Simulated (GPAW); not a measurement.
## Anisotropy of NaNiO2

Wanted: anisotropy for NaNiO2, with the cost of each step.

Program: GPAW 26.7.0. Level of theory: LDA; plane waves with GPAW's PAW setups, scalar-relativistic. Results are calculated unless marked as measured.

Report form: the programs' logs are mostly left out.

**1. Set-up**

The structure is monoclinic, space group C2/m (No. 12). Conventional cell: a = 5.330 Å, b = 2.860 Å, c = 5.590 Å, α = 90.00°, β = 110.50°, γ = 90.00°. Nearest to Na lie 6 O at 2.29 to 2.34 Å. Nearest to Ni lie 6 O at 1.95 to 2.17 Å. Nearest to O lie 3 Ni at 1.95 to 2.17 Å and 3 Na at 2.29 to 2.34 Å. Farther neighbours and most contacts between anions are not listed.

**2. The magnetic state**

All later steps read the density of this run.

order1.py

```python
import json
import numpy as np
from ase import Atoms
from ase.parallel import paropen, parprint
from gpaw import GPAW

atoms = Atoms(['Na', 'Ni', 'O', 'O'],
    cell=[[2.665, -1.43, 0.0],
         [2.665, 1.43, 0.0],
         [-1.95765926, 0.0, 5.23599754]],
    scaled_positions=[[0.5, 0.5, 0.5],
         [0.0, 0.0, 0.0],
         [0.278, 0.278, 0.795],
         [0.722, 0.722, 0.205]],
    pbc=True,
    magmoms=[0.0, 2.0, 0.0, 0.0])
atoms.calc = GPAW(mode={'name': 'pw', 'ecut': 700},
    xc='LDA',
    kpts={'size': (8, 8, 4), 'gamma': True},
    occupations={'name': 'fermi-dirac', 'width': 0.02},
    convergence={'density': 1e-05, 'energy': 1e-05},
    maxiter=200,
    symmetry={'tolerance': 1e-4},
    txt='order1.txt')
e = atoms.get_potential_energy(force_consistent=True)
res = {'free_energy': e, 'energy_sigma0': atoms.get_potential_energy(), 'fermi_energy': atoms.calc.get_fermi_level()}
res['moments'] = atoms.get_magnetic_moments().tolist()
res['total'] = atoms.get_magnetic_moment()
parprint('site moments (muB):', np.round(res['moments'], 3))
parprint(f"total moment: {res['total']:.3f} muB")
parprint(f'free energy: {e:.6f} eV')
atoms.calc.write('order1.gpw')
with paropen('results.json', 'w') as f:
    json.dump(res, f)
```

On the command line:

```sh
$ OMP_NUM_THREADS=1 mpirun -n 8 gpaw python order1.py > order1.log
```

Wall time 23 s (8 MPI ranks of Arm Neoverse V1, shared host); peak memory 1.6 GiB.

Spin moment in the augmentation sphere by atom:

| atom | spin moment in the augmentation sphere (μB) |
| --- | --- |
| Na1 | 0.009 |
| Ni2 | 0.705 |
| O3 | 0.095 |
| O4 | 0.095 |

Numbers from this step:

- magnetization: 0.9999 μB
- final state: ferromagnetic

After 12 cycles the largest moment stands at 0.705 μB.

**3. States for the response**

The steps that follow sum over empty states, which the ground-state run does not converge; 30 states a spin are converged here at the frozen density and written with their wave functions.

It starts from the saved density of the lowest of the states tried.

nscf.py

```python
from gpaw import GPAW

calc = GPAW('order1.gpw').fixed_density(
    kpts={'size': (8, 8, 4), 'gamma': True},
    nbands=34,
    convergence={'bands': 30, 'eigenstates': 1e-9},
    eigensolver='ppcg',
    parallel={'domain': 1},
    txt='nscf.txt')
calc.write('nscf.gpw', mode='all')
```

On the command line:

```sh
$ OMP_NUM_THREADS=1 mpirun -n 8 gpaw python nscf.py > nscf.log
```

Elapsed: 26 s, on 8 MPI ranks; peak memory 1.8 GiB.

**4. Energy against the direction of the moments**

Spin–orbit coupling is added in the basis of the saved states for each direction of the moments. The change in the band energy is the anisotropy energy, with no new self-consistent run.

anisotropy.py

```python
import json
import numpy as np
from ase.parallel import paropen, parprint
from gpaw import GPAW
from gpaw.spinorbit import soc_eigenstates

calc = GPAW('nscf.gpw')
angles = [[20.5, 180.0], [90.0, 0.0], [90.0, 90.0], [34.75, 0.0]]  # theta, phi in degrees
res = {'rows': []}
for scale in [1.0]:
    e0 = None
    for theta, phi in angles:
        soc = soc_eigenstates(calc, n2=30, scale=scale, theta=theta, phi=phi)
        e = soc.calculate_band_energy()
        e0 = e if e0 is None else e0
        orbital = soc.get_orbital_magnetic_moments()
        res['rows'].append([scale, theta, phi, 1000 * (e - e0), orbital.tolist()])
        parprint(f'scale {scale} theta {theta:6.1f} phi {phi:6.1f}  dE = {1000 * (e - e0):9.4f} meV  |L| =', np.round(np.linalg.norm(orbital, axis=1), 4))
with paropen('results.json', 'w') as f:
    json.dump(res, f)
```

On the command line:

```sh
$ OMP_NUM_THREADS=1 mpirun -n 8 gpaw python anisotropy.py > anisotropy.log
```

It took 3.4 s on 8 MPI ranks; peak memory 0.93 GiB; 26 s of CPU time.

Directions, in the order of the table (indices of the conventional cell): [001]; [100]; [010]; 0.50 of the way from [001] to [100].

Theta from the Cartesian z axis, phi from x; spin up lies along the direction. Anisotropy, by row:

| spin-orbit scale | theta (degrees) | phi (degrees) | band energy less the first direction's (meV a cell) | orbital moment of atom 2 along the direction (μB) | sum of orbital moments along the direction (μB a cell) |
| --- | --- | --- | --- | --- | --- |
| 1 | 20.5 | 180 | 0 | 0.04486 | 0.04819 |
| 1 | 90 | 0 | 0.1158 | 0.03284 | 0.03496 |
| 1 | 90 | 90 | -0.4167 | 0.07888 | 0.08074 |
| 1 | 34.75 | 0 | -0.3794 | 0.081 | 0.08069 |

**5. Results**

```yaml
state: ferromagnetic
largest_site_moment: 0.705 μB
spread_of_the_directions_energies: 0.533 meV a cell
easiest_direction_tried: [010]
```

What this shows: About the ferromagnetic state the directions differ by 0.533 meV a cell, with [010] easiest. The anisotropy comes from the force theorem at a frozen potential; it needs a check on a finer mesh, and shape anisotropy is not in it.

[Logs and program files are shortened in this print: banners, set-up blocks, solver, clock and traceback lines can be left out without a mark of their own.]

[Logs are printed without paths, hosts, clocks, repeated set-up lines and the standing remarks that a program may print on its own settings, such as how far it seeks lower states.]

[Hosts, paths, dates, database ids (printed as entryN), source tags and the programs' standing remarks are cut or masked in the printed files.]

[Where a cell is said to come from a database of computed structures, the database is the Materials Project.]
